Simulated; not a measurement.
# Second-order optical response of ZnBr2 (model structure)

How strongly does ZnBr2 (model structure) double the frequency of light? The structure is a model built here, which may or may not match a known phase.

Program: an electronic-structure code. Level of theory: DFT, PBE, plane-wave PAW, default files, scalar-relativistic, independent-particle optical response without local fields. Results are calculated unless marked as measured.

## 1. The starting structure

The cell holds 3 atoms: 2 Br and 1 Zn. Its edges and angles: a = 4.068 Å, b = 4.068 Å, c = 29.665 Å, α = 90.0°, β = 90.0°, γ = 90.0°. All Cl replaced by Br in a single layer of ZnCl2. Vacuum lies along c. The height across the vacuum is the one that the program set for its solve, not the one typed.

## 2. Relaxation

Spectra hang on bond lengths, so the cell is first brought to its minimum.

This step: DFT, PBE, plane-wave PAW, default files, scalar-relativistic, relaxation.

Input file input.yaml:

```yaml
crystal:
  lattice:
    - [4.06773006, 0.0, 0.0]
    - [0.0, 4.06773006, 0.0]
    - [0.0, 0.0, 18.6675]
  atoms:
    - { symbol: Br, position: [0.5, 0.0, 0.57854864] }
    - { symbol: Br, position: [0.0, 0.5, 0.42145136] }
    - { symbol: Zn, position: [0.0, 0.0, 0.5] }
  periodic: [true, true, false]
kpoints:
  mp_grid: { grid: [7, 7, 1] }
scf:
  occupations: { method: fermi_dirac, width: 0.05 }
hamiltonian:
  xc: pbe
  pseudopotentials: { kind: paw }
output:
  forces: true
  stress: true
relax:
  f_tol: 0.02
  max_steps: 50
  cell: {}
```

The run is started by

```
$ dft run input.yaml --threads 4 --pin off --max-ram 8192MiB --backend cpu --events-out ev --progress --plain --runs-dir out
```

Numbers of over 12 decimals in the logs are rounded to 6 here.

Output:

```text
[...]
--- Relaxed structure (5 steps of the walk, 5 accepted, 1 SCFs on fresh bases) ---
  F+E_penalty+E_count = -8888.09469915 eV   max|allowed force component| = 2.921e-4 eV/Å   (the final SCF, on the basis selected at the relaxed cell)
  cell:  # Å, volume = 453.9074 Å³
    - [3.911648, 0, 0]
    - [0, 3.911648, 0.0]
    - [0, 0.0, 29.665227]
  atoms:
    - { symbol: Br, position: [0.5, 0, 0.364580] }
    - { symbol: Br, position: [0, 0.5, 0.264692] }
    - { symbol: Zn, position: [0, 0, 0.314636] }
[key lines of the parts left out:]
SCF converged after 7 iterations
Free energy (F): -8888.094699 eV
Fermi energy:    -5.231978 eV
P = ½ c Tr σ = -0.0006 N/m
```

Run time: 8.7 s. Hardware: 4 threads of Intel Xeon 6975P-C (Granite Rapids), shared host; peak memory 0.71 GiB.

With the open boundary the program solves in a cell lengthened to 29.7 Å along the normal; volumes below are of that cell.

Step by step:

| step | energy less that of the first step (eV) | largest force component (eV/Å) | volume (Å³) |
| --- | --- | --- | --- |
| 1 | 0.0000 | 0.2797 | 490.85 |
| 2 | -0.0312 | 0.0126 | 480.80 |
| 3 | -0.0441 | 0.0812 | 467.99 |
| 4 | -0.0511 | 0.0275 | 453.55 |
| 5 | -0.0512 | 0.0003 | 453.91 |
| 6* | -0.0497 | 0.0003 | 453.91 |

Relaxation steps marked * repeat the geometry before them on a plane-wave basis chosen anew for their cell, so energy and pressure can jump there.

The run keeps the 8 symmetry operations that it works with, so distortions that break them were not tested.

| cell as run | before | after | change |
| --- | --- | --- | --- |
| a (Å) | 4.068 | 3.912 | -3.8 % |
| b (Å) | 4.068 | 3.912 | -3.8 % |

The atoms that moved most (Å, along periodic axes as changes of fractional coordinates times the final cell, across vacuum about the mean position):

| atom | dx | dy | dz | length |
| --- | --- | --- | --- | --- |
| Br1 | 0.000 | 0.000 | 0.015 | 0.015 |
| Br2 | 0.000 | 0.000 | -0.015 | 0.015 |

Final coordinates:

```
Br Zn
1.0
     3.91165    0.00000    0.00000
     0.00000    3.91165    0.00000
     0.00000    0.00000   29.66523
Br Zn
2 1
Direct
  0.50000 0.00000 0.36458
  0.00000 0.50000 0.26469
  0.00000 0.00000 0.31464
```

The relaxation ends with a largest force component of 2.9e-4 eV/Å.

## 3. Ground state and bands

First the ground state: is it a metal or has it a gap?

This step: DFT, PBE, plane-wave PAW, default files, scalar-relativistic, ground state.

Input file input.yaml:

```yaml
crystal:
  lattice:
    - [3.9116482286, 0.0, 0.0]
    - [0.0, 3.9116482286, 0.0]
    - [0.0, 0.0, 17.96]
  atoms:
    - { symbol: Br, position: [0.5, 0.0, 0.5824948286] }
    - { symbol: Br, position: [0.0, 0.5, 0.4175051714] }
    - { symbol: Zn, position: [0.0, 0.0, 0.5] }
kpoints:
  mp_grid: { grid: [7, 7, 1] }
  band_path:
    path: [[0.5, 0.5, 0.0], [0.0, 0.0, 0.0], [0.0, 0.5, 0.0], [0.5, 0.5, 0.0]]
    npoints: 20
scf:
  occupations: { method: fermi_dirac, width: 0.05 }
  n_extra_bands: 7
hamiltonian:
  xc: pbe
  pseudopotentials: { kind: paw }
output:
  forces: true
  stress: true
  populations: true
  write_bands: true
  write_density: true
  write_potential: true
  elf: true
  volumetric_format: npy
```

Output:

```text
[...]
Crystal: 3 atoms, lattice volume = 274.806 Å³
Basis set: ecut = 420 eV, 5437 PW (Γ), exchange–correlation on 54×54×250 points (8 copies of the dense FFT grid, shifted against one another)
Bands: 20, of which v1, the nominal top of the filled ones, is band 13 counted from 1 (12 counted from 0)
[...]
k-points: 10 of 49
[...]
SCF 1 converged in 6 iterations: F = -8888.094692 eV  dr2 = 7.36e-8
[...]
SCF converged after 6 iterations
Free energy (F): -8888.094692 eV
[...]
Fermi energy:    -2.330938 eV
[...]
```

Wall time 2.8 s (4 threads); peak memory 0.61 GiB; 10 s of CPU time.

This step gave:

| Item | Value |
| --- | --- |
| free energy | -8888.0947 eV |
| Fermi energy | -2.331 eV |
| gap by band count | 3.387 eV |
| electrons | 26 |
| symmetry operations | 8 |
| gap on the k-mesh | 3.387 eV |
| gap on the path | 3.386 eV |
| least direct gap on the path | 3.436 eV |

There is a gap, 3.39 eV on the path.

## 4. Spectrum

With the density converged, the vertical transitions are summed over the zone.

This step: DFT, PBE, plane-wave PAW, default files, scalar-relativistic, independent-particle optical response without local fields.

input.yaml, the sections that differ from step 3:

```yaml
kpoints:
  mp_grid: { grid: [7, 7, 1] }
scf:
  occupations: { method: fixed }
output:
  optics:
    e_range: [0, 20]
    de: 0.05
    sigma: 0.05
    nscf_kmesh: { grid: [12, 12, 1] }
    bands: { spectra_wanted_up_to: 20 }
# crystal, hamiltonian: as in step 3
```

Output:

```text
[...]
Crystal: 3 atoms, lattice volume = 274.806 Å³
Basis set: ecut = 420 eV, 5437 PW (Γ)
Bands: 17, of which v1, the nominal top of the filled ones, is band 13 counted from 1 (12 counted from 0)
Symmetry: 8 space group operations
[...]
k-points: 10 of 49
[...]
SCF iter   1: F=—  HF=-8888.094413 eV  |F-HF|=—  |Δ(HF+E_count)|=         —  Δρ=4.30e-4  dr2=1.04e-3  ethr=1.77e-3  ⟨swp⟩=6.0  Hψ=943  notcnv=0  defer=20
[...]
SCF iter  10: F=-8888.094951 eV  HF=-8888.094951 eV  |F-HF|=0.00e0  |Δ(HF+E_count)|=    0.00e0  Δρ=5.39e-9  dr2=1.14e-13  ethr=1.00e-12  ⟨swp⟩=8.6  Hψ=847  notcnv=0
SCF 1 converged in 10 iterations: F = -8888.094951 eV  dr2 = 1.14e-13
[...]
NSCF: frozen V_eff on 28 k-points
[...]
output.optics: what the bands over the 89 summed would add to eps1, eps2 and the energy-loss function is held between a lower and an upper bound (6 Lanczos steps). eps1, eps2 and their loss function (loss_summed_bands) are given on every row as the summed bands alone make them. Along an axis, on a row where the two bounds hold the loss function to about 1 % of the greater of itself and 0.5 % of |1/eps|, its cell (loss_completed) is given, with the completed eps1 and eps2 that it is formed of (a cell that is left empty reads nan in the table and null in the record). The two bounds hold it so along every axis on all 401 rows up to 20.000 eV. [rest of the remark cut]
SCF converged after 10 iterations
Free energy (F): -8888.094951 eV
[...]
Internal energy: -8888.094951 eV  (E = F + TS)
E sigma→0 (E₀):  -8888.094951 eV
Fermi energy:    -4.081967 eV
[...]
--- Band table (eV; the first three rows and the last of 10) ---
  k-point 0: bands = [... 9 lower, -5.3015, -4.7966, -4.1314, -4.1314, -0.6949, 1.0445, 2.5303, 2.6207]
  k-point 1: bands = [... 9 lower, -5.2366, -4.8108, -4.4138, -4.1190, -0.3331, 1.5680, 2.6227, 2.7557]
  k-point 2: bands = [... 9 lower, -5.1097, -5.0830, -4.6927, -4.0951, 0.0368, 2.4460, 2.8876, 3.2695]
  k-point 9: bands = [... 9 lower, -5.7161, -5.5424, -5.3641, -5.0185, 0.9826, 2.0064, 2.0522, 4.5293]
```

The job ended after 20 s (4 threads; peak memory 1.3 GiB).

This step gave:

- static polarisability along x: 1.404 Å
- onset (0.5 % absorbance, or the direct gap if higher): 3.436 eV
- strongest absorbance peak: 9.565 eV
- peak absorbance: 20.65 %
- least direct gap on the mesh: 3.436 eV
- bands summed: 89
- spectra valid up to: 27.10 eV
- program's estimate of the k-sum error in Im epsilon: 0.06 %
- electrons in the f-sum: 16.67

The absorbance of the free sheet, E ∥ x or y has structure finer than the step of the table below, so its rows give means over 1 eV, whole bins alone (the curve runs from 0 to 20 eV). Peaks (eV: height): 5.1: 13.6, 6.5: 9.20, 7.0: 10.2, 7.5: 13.7, 7.8: 12.1, 8.4: 14.2, 9.6: 20.5.

Table of absorbance of the free sheet, E ∥ x or y by photon energy; means over each step:

photon energy (eV), absorbance of the free sheet, E ∥ x or y (%) and a bar:
```
        2        0.0 
        3        0.1 
        4        1.4 ###
        5        5.6 #############
        6        4.7 ###########
        7        8.3 ###################
        8        9.4 ######################
        9       10.9 #########################
       10       13.2 ##############################
       11        6.6 ###############
       12        7.4 #################
       13        5.0 ###########
       14        3.8 #########
       15        3.8 #########
       16        3.4 ########
       17        3.4 ########
       18        3.3 ########
       19        2.9 #######
```

## 5. Second-order susceptibility

The static χ(2) follows from first-order wave functions by the 2n+1 theorem, local fields included.

This step: DFT, PBE, plane-wave PAW, default files, scalar-relativistic, static second-order response by perturbation theory.

input.yaml, the sections that differ from step 4:

```yaml
crystal:
  lattice:
    - [3.9116482286, 0.0, 0.0]
    - [0.0, 3.9116482286, 0.0]
    - [0.0, 0.0, 17.96]
  atoms:
    - { symbol: Br, position: [0.5, 0.0, 0.5824948286] }
    - { symbol: Br, position: [0.0, 0.5, 0.4175051714] }
    - { symbol: Zn, position: [0.0, 0.0, 0.5] }
  periodic: [true, true, false]
dielectric:
  raman: true
# kpoints, scf, hamiltonian: as in step 4
# output: removed
```

Output:

```text
[...]
Crystal: 3 atoms, lattice volume = 454.844 Å³
Basis set: ecut = 420 eV, 8971 PW (Γ), exchange–correlation on 54×54×400 points (8 copies of the dense FFT grid, shifted against one another)
Bands: 17, of which v1, the nominal top of the filled ones, is band 13 counted from 1 (12 counted from 0)
[...]
k-points: 25 of 49 (irreducible under 1 space group operation, time reversal used)
[...]
SCF 1 converged in 9 iterations: F = -8888.094695 eV  dr2 = 8.68e-12
[...]
DFPT response loops at Γ: preconditioner auto → none (the input reference at scf.mixing.eps_inf says where Resta's filter doesn't serve); β = 0.50; Broyden in place of MSR1
[...]
Bands: 14, of which v1, the nominal top of the filled ones, is band 13 counted from 1 (12 counted from 0)
k-points: 36 of 288 (irreducible under 4 space group operations, time reversal used)
[...]
SCF 1 converged in 6 iterations: F = -8888.091901 eV  dr2 = 4.36e-11
[...]
SCF converged after 9 iterations
Free energy (F): -8888.094695 eV
[...]
Fermi energy:    -6.982646 eV
[...]
ε∞ (high-frequency dielectric tensor):
[...]
α∞ (the layer's polarisability for a field applied outside it; Å, Gaussian; ε∞ is over the cell's 29.726 Å):
[...]
solved inside a basis spanned on kpoints, on 12×12×2 k-points: ε∞ is read to err by 2.4e-3, Z* by 1.3e-2 e (field_mesh: kpoints solves on kpoints); Z* is corrected for what the basis lacks
[...]
```

Run time: 2.1 min. Hardware: 4 threads; peak memory 1.9 GiB; 7.6 min of CPU time.

Read-outs, printed or worked out from the files:

```
largest chi(2) component at low energy : 1.328 nm pm/V
```

Static second-order susceptibility; symmetry ties some of these components together, cell value times cell height. Chi2, by row:

| component | χ(2) (nm·pm/V) |
| --- | --- |
| xxz | 1.33 |
| yyz | -1.33 |

## 6. Results

* gap on the path: 3.39 eV
* least direct gap on the path: 3.44 eV
* static polarisability along x: 1.40 Å
* onset (0.5 % absorbance, or the direct gap if higher): 3.44 eV
* strongest absorbance peak: 9.56 eV
* peak absorbance: 20.7 %
* largest chi(2) component at low energy (second-order susceptibility): 1.33 nm pm/V

In words: The largest component at low energy is 1.33 nm pm/V. In the base spectrum excitons and phonon-assisted transitions are missing, and so are local fields; PBE gaps are as a rule too small, which pulls the onset down and the polarisability up. In the base run ε includes the program's bounded estimate of what the bands above those summed add. In the base run the cell is 18.0 Å high, and the in-plane polarisability is (ε − 1) times that height over 4π; a run in another cell uses its own height.

[Logs are printed without paths, hosts, clocks, repeated set-up lines and the standing remarks that a program may print on its own settings, such as how far it seeks lower states.]

[Hosts, paths, dates, database ids (printed as entryN), source tags and the programs' standing remarks are cut or masked in the printed files.]
